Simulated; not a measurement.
**Ag2S (Cm): relaxation for a chemical potential**

Aim: the relaxed structure and energy per atom of Ag2S (Cm), a reference for formation energies.

Method: plane-wave PAW DFT, PBEsol; relaxation of a reference phase for chemical potentials; PAW set soft_1.

### Step 1. The structure

The structure is monoclinic, space group Cm (No. 8). Conventional cell: a = 7.023 Å, b = 4.723 Å, c = 7.434 Å, α = 90.00°, β = 90.11°, γ = 90.00°. Nearest to Ag lie 2 S at 2.41 Å. Ag has 3 S at 2.50 to 2.70 Å nearest. Nearest to Ag lie 3 S at 2.50 to 2.70 Å. Ag has 2 S at 2.41 Å nearest. S has 5 Ag at 2.41 to 2.70 Å nearest. Nearest to S lie 5 Ag at 2.41 to 2.70 Å. Farther neighbours and most contacts between anions are not listed.

### Step 2. Reference phase

Cell and atoms are relaxed together, until forces and stress fall under their thresholds.

Contents of pbesol/input.yaml:

```yaml
crystal:
  lattice:
    - [3.5114566, -2.3612704, 0.0]
    - [3.5114566, 2.3612704, 0.0]
    - [-0.0141613, 0.0, 7.4341549]
  atoms:
    - { symbol: Ag, position: [0.99958709, 0.99958709, 0.50105546] }
    - { symbol: Ag, position: [0.60213227, 0.60213227, 0.2512816] }
    - { symbol: Ag, position: [0.39492302, 0.39492302, 0.7488643] }
    - { symbol: Ag, position: [0.99733787, 0.99733787, 0.00095647] }
    - { symbol: S, position: [0.77947132, 0.77947132, 0.75004952] }
    - { symbol: S, position: [0.21748943, 0.21748943, 0.25076466] }
basis:
  ecutwfc: 420
  xc_grid: 2
hamiltonian:
  xc: pbesol
  pseudopotentials: { kind: paw, paw: { folder: soft_1 }, xc_functional: pbe }
kpoints:
  mp_grid: { grid: [7, 7, 4] }
scf:
  occupations: { method: fermi_dirac, width: 0.01 }
  max_iter: 150
output:
  forces: true
  stress: true
relax:
  f_tol: 0.01
  max_steps: 60
  cell: {}
checkpoint:
  write: "../pbesol.run"
  compress: false
  write_wavefunctions: false
  write_every: 100000
```

Command:

```bash
dft run input.yaml --threads 4 --pin off --max-ram 7536MiB --backend cpu --events-out ev --progress --plain --runs-dir out
```

Numbers of over 12 decimals in the logs are rounded to 6 here.

Log:

```text
[... repeated set-up lines and file paths are left out, and long positions are rounded to six places ...]
Engine: dft, aarch64-unknown-linux-gnu
Pseudopotentials: kind: paw
Pseudopotential: Ag, paw, valence charge 19, recommended cutoff 420 eV (normal), soft_1/Ag.paw
Pseudopotential: S, paw, valence charge 6, recommended cutoff 420 eV (normal), soft_1/S.paw
Functional definition: PBEsol
  exchange = pbesol_x
  correlation = pbesol_c
Crystal: 6 atoms, lattice volume = 123.281 Å³
Basis set: ecut = 420 eV, 2401 PW (Γ), exchange–correlation on 60×60×100 points (8 copies of the dense FFT grid, shifted against one another)
Bands: 53, of which v1, the nominal top of the filled ones, is band 44 counted from 1 (43 counted from 0)
Symmetry: 2 space group operations
Space group: Cm (ITA 8), of the structure as read, at distance tolerance 5.0e-5 Å
k-points: 60 of 196 (time reversal used)
Non-local potential: Ag, projectors of the file, l = 0: 3, l = 1: 2, l = 2: 2, l = 3: 1
Non-local potential: S, projectors of the file, l = 0: 2, l = 1: 2, l = 2: 1
PAW form: soft (Blöchl's): semilocal exchange-correlation on the pseudo side does not see the compensation charge
PAW frozen core: Ag, regenerated for the run's functional, and the local potential with it (the file was generated under x = pbe(κ = 0.804, μ = 0.219515), c = pbe(β = 0.066725))
PAW frozen core: S, regenerated for the run's functional, and the local potential with it (the file was generated under x = pbe(κ = 0.804, μ = 0.219515), c = pbe(β = 0.066725))
PAW one-centre angular grid: Ag, 590 points (default); XC on 64 Gauss nodes
PAW one-centre angular grid: S, 110 points (default); XC on 64 Gauss nodes
Initial density: superposition of atomic densities (chi_scale 0.1, normalization cell, long waves kept (reshape's long-wave potential 0.00 eV rms))
Initial wavefunctions: pseudopotential atomic-orbital guess
Functional: x = pbesol(κ = 0.804, μ = 0.123457), c = pbesol(β = 0.046)
SCF iter   1: F=—  HF=-31859.445057 eV  |F-HF|=—  |Δ(HF+E_count)|=         —  Δρ=3.23e-2  dr2=1.28e0  ethr=3.10e-3  ⟨swp⟩=7.1  Hψ=12725  notcnv=0
preconditioner: auto → Resta (q_TF=auto, 2.579 Å⁻¹)  ε∞=9.1  [insulator: Δε(μ)=0.941 eV  Ē_g=8.804 eV  σ=0.010 eV  W_gap=1.00  n_scr=36 (ndim 8)  ℏωp=25.0 eV  f_vac=0.000  D(μ)=0.00/eV (n_scr^D=0)  ε∞_Penn≈9.1]
SCF iter   2: F=—  HF=-31859.174877 eV  |F-HF|=—  |Δ(HF+E_count)|=   2.70e-1  Δρ=1.26e-2  dr2=1.33e-1  ethr=1.46e-3  ⟨swp⟩=2.1  Hψ=5182  notcnv=0  defer=165
SCF iter   3: F=—  HF=-31859.135262 eV  |F-HF|=—  |Δ(HF+E_count)|=   3.96e-2  Δρ=5.25e-3  dr2=2.68e-2  ethr=1.51e-4  ⟨swp⟩=2.0  Hψ=4008  notcnv=0  defer=165
SCF iter   4: F=—  HF=-31859.128536 eV  |F-HF|=—  |Δ(HF+E_count)|=   6.73e-3  Δρ=1.15e-3  dr2=1.19e-3  ethr=3.04e-5  ⟨swp⟩=2.0  Hψ=4911  notcnv=0  defer=165
SCF iter   5: F=—  HF=-31859.128516 eV  |F-HF|=—  |Δ(HF+E_count)|=   1.99e-5  Δρ=3.10e-4  dr2=1.11e-4  ethr=1.36e-6  ⟨swp⟩=2.0  Hψ=5549  notcnv=0  defer=165
SCF iter   6: F=—  HF=-31859.128468 eV  |F-HF|=—  |Δ(HF+E_count)|=   4.79e-5  Δρ=1.14e-4  dr2=1.75e-5  ethr=1.26e-7  ⟨swp⟩=2.1  Hψ=5268  notcnv=0  defer=165
SCF iter   7: F=—  HF=-31859.128424 eV  |F-HF|=—  |Δ(HF+E_count)|=   4.33e-5  Δρ=2.70e-5  dr2=1.38e-6  ethr=1.99e-8  ⟨swp⟩=2.0  Hψ=5162  notcnv=0  defer=165
SCF iter   8: F=—  HF=-31859.128424 eV  |F-HF|=—  |Δ(HF+E_count)|=   4.16e-8  Δρ=9.12e-6  dr2=1.39e-7  ethr=1.57e-9  ⟨swp⟩=2.1  Hψ=4431  notcnv=0  defer=165
SCF iter   9: F=-31859.128424 eV  HF=-31859.128424 eV  |F-HF|=2.72e-9  |Δ(HF+E_count)|=   1.13e-9  Δρ=2.32e-6  dr2=9.08e-9  ethr=1.14e-10  ⟨swp⟩=4.9  Hψ=10651  notcnv=0
SCF 1 converged in 9 iterations: F = -31859.128424 eV  dr2 = 9.08e-9
  greatest PAW one-centre occupation: 1.001 electrons in one spin orbital (limit 2), on the Ag atom at site 0 (counted from 0), in its partial waves of l = 0
relax step   1: F+E_penalty+E_count = -31859.12842444 eV  Δ(F+E_penalty+E_count) = +0.000e0 eV  max|allowed force component| = 1.732e-1 eV/Å  Δτ_max = 0.0000 Å  P = -3.000 GPa  Ω = 123.281 Å³  (9 SCF iters, dr2 threshold 1.00e-7 eV, accepted)
[... the SCF cycles and remarks between the steps are left out from here to the last step ...]
relax step   2: F+E_penalty+E_count = -31859.18529725 eV  Δ(F+E_penalty+E_count) = -5.687e-2 eV  max|allowed force component| = 5.460e-2 eV/Å  Δτ_max = 0.0489 Å  P = +0.569 GPa  Ω = 115.814 Å³  energy of the carried Pulay correction = +2.578e-3 eV  (6 SCF iters, dr2 threshold 6.00e-7 eV, accepted)
relax step   3: F+E_penalty+E_count = -31859.18657559 eV  Δ(F+E_penalty+E_count) = -1.278e-3 eV  max|allowed force component| = 1.770e-2 eV/Å  Δτ_max = 0.0069 Å  P = -0.030 GPa  Ω = 116.796 Å³  energy of the carried Pulay correction = +2.230e-3 eV  (5 SCF iters, dr2 threshold 6.00e-7 eV, accepted)
relax step   4: F+E_penalty+E_count = -31859.18685470 eV  Δ(F+E_penalty+E_count) = -2.791e-4 eV  max|allowed force component| = 1.381e-2 eV/Å  Δτ_max = 0.0027 Å  P = -0.013 GPa  Ω = 116.676 Å³  energy of the carried Pulay correction = +2.272e-3 eV  (5 SCF iters, dr2 threshold 3.52e-8 eV, accepted)
relax step   5: F+E_penalty+E_count = -31859.18725531 eV  Δ(F+E_penalty+E_count) = -4.006e-4 eV  max|allowed force component| = 1.393e-3 eV/Å  Δτ_max = 0.0075 Å  P = +0.002 GPa  Ω = 116.382 Å³  energy of the carried Pulay correction = +2.377e-3 eV  (6 SCF iters, dr2 threshold 1.61e-8 eV, accepted)
Initial wavefunctions: pseudopotential atomic-orbital guess (no wavefunctions were taken with the density)
iter 1 solved again at ethr=4.89e-7 eV; its pass at ethr=3.10e-3 eV (dr2=4.30e-4 eV) is discarded
SCF iter   1: F=—  HF=-31859.184880 eV  |F-HF|=—  |Δ(HF+E_count)|=         —  Δρ=1.20e-4  dr2=2.66e-6  ethr=4.89e-7  ⟨swp⟩=3.9  Hψ=22771  notcnv=0
SCF iter   2: F=—  HF=-31859.184853 eV  |F-HF|=—  |Δ(HF+E_count)|=   2.67e-5  Δρ=5.85e-5  dr2=8.55e-7  ethr=3.02e-9  ⟨swp⟩=2.1  Hψ=5585  notcnv=0
SCF iter   3: F=—  HF=-31859.184854 eV  |F-HF|=—  |Δ(HF+E_count)|=   8.18e-7  Δρ=2.31e-5  dr2=1.19e-7  ethr=9.71e-10  ⟨swp⟩=1.4  Hψ=3727  notcnv=0
SCF iter   4: F=—  HF=-31859.184854 eV  |F-HF|=—  |Δ(HF+E_count)|=   1.29e-7  Δρ=1.55e-6  dr2=1.90e-9  ethr=1.35e-10  ⟨swp⟩=2.1  Hψ=4677  notcnv=0
SCF iter   5: F=—  HF=-31859.184854 eV  |F-HF|=—  |Δ(HF+E_count)|=  9.02e-10  Δρ=2.66e-7  dr2=1.32e-10  ethr=2.16e-12  ⟨swp⟩=2.0  Hψ=5691  notcnv=0
SCF iter   6: F=-31859.184854 eV  HF=-31859.184854 eV  |F-HF|=2.91e-11  |Δ(HF+E_count)|=  2.91e-11  Δρ=1.77e-7  dr2=3.85e-11  ethr=1.00e-12  ⟨swp⟩=5.0  Hψ=10973  notcnv=0
SCF 6 converged in 6 iterations: F = -31859.184854 eV  dr2 = 3.85e-11
relax step   6: F+E_penalty+E_count = -31859.18485404 eV  Δ(F+E_penalty+E_count) = +2.401e-3 eV  max|allowed force component| = 1.393e-3 eV/Å  Δτ_max = 0.0000 Å  P = +0.003 GPa  Ω = 116.382 Å³  stress off target by 8.69e-3 GPa  SCF on the basis re-selected at this cell (its energy is not comparable with the rows above)  (6 SCF iters)
basis re-selected at this cell: Δ(F+E_penalty+E_count) = +2.401e-3 eV, ΔP = +0.002 GPa vs the last step (what re-selecting the basis moved, of the pressure what is left beyond the Pulay correction that the steps carried, after the strain that the cell walked [...]
SCF converged after 6 iterations
Free energy (F): -31859.184854 eV
Harris-Foulkes:  -31859.184854 eV  (|F-HF|=2.91e-11)
Internal energy: -31859.184854 eV  (E = F + TS)
E sigma→0 (E₀):  -31859.184854 eV
Fermi energy:    11.827178 eV
--- Per-component energies (eV) ---
  E_band       = -1275.922818
  E_kinetic    = 2082.352161
  E_local      = -10994.656430  (includes V_loc(G=0)·N_el)
  E_nonlocal   = 210.893396
  E_hartree    = 5206.935807
  E_xc         = -805.291534
  E_vxc        = -964.754520  (∫ρ·V_xc dr)
  E_paw        = -16739.164336  (= ΣΔE_a)
  E_vpaw       = -2023.630784  (= ΣTr[D̂ρ^β])
  E_aug_tail   = 0.001506  (compensation charges beyond the density's cutoff)
  E_ewald      = -10821.670284
  E_core_change = 1.414859  (= ΣΔE_core)
  E_smearing   = -0.000000  (= −TS)
  E_closure    = -0.000000  (closes the sum)
  Σ components = -31859.184854   (vs F -31859.184854, Δ=0.00e0)
--- Forces (eV/Å), atoms counted from 1 ---
  atom   1  Ag     0.00002674    -0.00000000    -0.00103672
  atom   2  Ag    -0.00006407    -0.00000000     0.00057774
  atom   3  Ag    -0.00012291     0.00000000     0.00037031
  atom   4  Ag    -0.00057447    -0.00000000    -0.00139266
  atom   5  S      0.00007161     0.00000000     0.00100327
  atom   6  S      0.00066311    -0.00000000     0.00047805
  max |Σ_I F_I| component: 5.27e-9 eV/Å
--- Stress (GPa, compression-positive) ---
        0.007905      -0.000000      -0.002649
       -0.000000       0.001724       0.000000
       -0.002649       0.000000      -0.000295
  P = ⅓ Tr σ = 0.0031 GPa (0.031 kbar)
--- Relaxed structure (5 steps of the walk, 5 accepted, 1 SCFs on fresh bases) ---
  F+E_penalty+E_count = -31859.18485404 eV   max|allowed force component| = 1.393e-3 eV/Å   (the final SCF, on the basis selected at the relaxed cell)
  cell:  # Å, volume = 116.3817 Å³
    - [3.467846, -2.326036, 0.00391875]
    - [3.467846, 2.326036, 0.00391875]
    - [-0.00568899, 0.0, 7.214033]
  atoms:
    - { symbol: Ag, position: [0.998709, 0.998709, 0.500653] }
    - { symbol: Ag, position: [0.604881, 0.604881, 0.250344] }
    - { symbol: Ag, position: [0.392094, 0.392094, 0.750393] }
    - { symbol: Ag, position: [0.998290, 0.998290, 0.000637] }
    - { symbol: S, position: [0.771822, 0.771822, 0.750526] }
    - { symbol: S, position: [0.225144, 0.225144, 0.250419] }
```

The job ended after 91 s (4 threads of Arm Neoverse N1, shared host; peak memory 0.57 GiB; 5.9 min of CPU time).

Step by step:

```
step  energy less that of the first step (eV)  largest force component (eV/Å)  pressure (GPa)  volume (Å³)
   1                                   0.0000                          0.1732           -3.00       123.28
   2                                  -0.0569                          0.0546            0.57       115.81
   3                                  -0.0582                          0.0177           -0.03       116.80
   4                                  -0.0584                          0.0138           -0.01       116.68
   5                                  -0.0588                          0.0014            0.00       116.38
  6*                                  -0.0564                          0.0014            0.00       116.38
```

Relaxation steps marked * repeat the geometry before them on a plane-wave basis chosen anew for their cell, so energy and pressure can jump there.

Forces are held to the 2 operations that the run works with; a distortion that breaks them can't arise in this run.

```
     cell as run  before  after  change
           a (Å)   4.232  4.176  -1.3 %
           b (Å)   4.232  4.176  -1.3 %
           c (Å)   7.434  7.214  -3.0 %
           α (°)   90.09  89.98  -0.1 %
           β (°)   90.09  89.98  -0.1 %
           γ (°)   67.84  67.70  -0.2 %
volume (Å³/atom)   20.55  19.40  -5.6 %
```

The atoms that moved most (Å, as changes of fractional coordinates times the final cell):

```
atom      dx     dy      dz  length
  S5  -0.053  0.000   0.003   0.053
  S6   0.053  0.000  -0.002   0.053
 Ag3  -0.020  0.000   0.011   0.023
 Ag2   0.019  0.000  -0.007   0.020
 Ag4   0.007  0.000  -0.002   0.007
 Ag1  -0.006  0.000  -0.003   0.007
```

Final coordinates:

```
Ag S
1.0
     3.46785   -2.32604    0.00392
     3.46785    2.32604    0.00392
    -0.00569    0.00000    7.21403
Ag S
4 2
Direct
  0.99871 0.99871 0.50065
  0.60488 0.60488 0.25034
  0.39209 0.39209 0.75039
  0.99829 0.99829 0.00064
  0.77182 0.77182 0.75053
  0.22514 0.22514 0.25042
```

Numbers from this step:

| Property | Result |
| --- | --- |
| energy per atom on the program's zero | -5309.8641 eV |

The relaxation ends with a largest force component of 0.0014 eV/Å and a pressure of 0.00 GPa.

### Step 3. Results

```yaml
formation_energy_from_ag_fcc_and_s_pnnm: -0.034 eV/atom
volume_per_atom_start_and_end: 20.55 and 19.40 Å³
cell_vectors_at_the_end_lengths: 4.176, 4.176, 7.214 Å
```

**Reading.** The cell shrank by 5.6 % in volume. First to last step the energy falls by 0.056 eV, across changes of basis; the largest move, 0.05 Å, is that of S5 and 1 other atom alike. The energy per atom is on the program's own zero and has a meaning only in differences between runs alike.

[Logs are printed without paths, hosts, clocks, repeated set-up lines and the standing remarks that a program may print on its own settings, such as how far it seeks lower states.]

[Elemental Th, Pa, Ac and Ra were run at their measured lattice, without relaxation.]

[Hosts, paths, dates, database ids (printed as entryN), source tags and the programs' standing remarks are cut or masked in the printed files.]
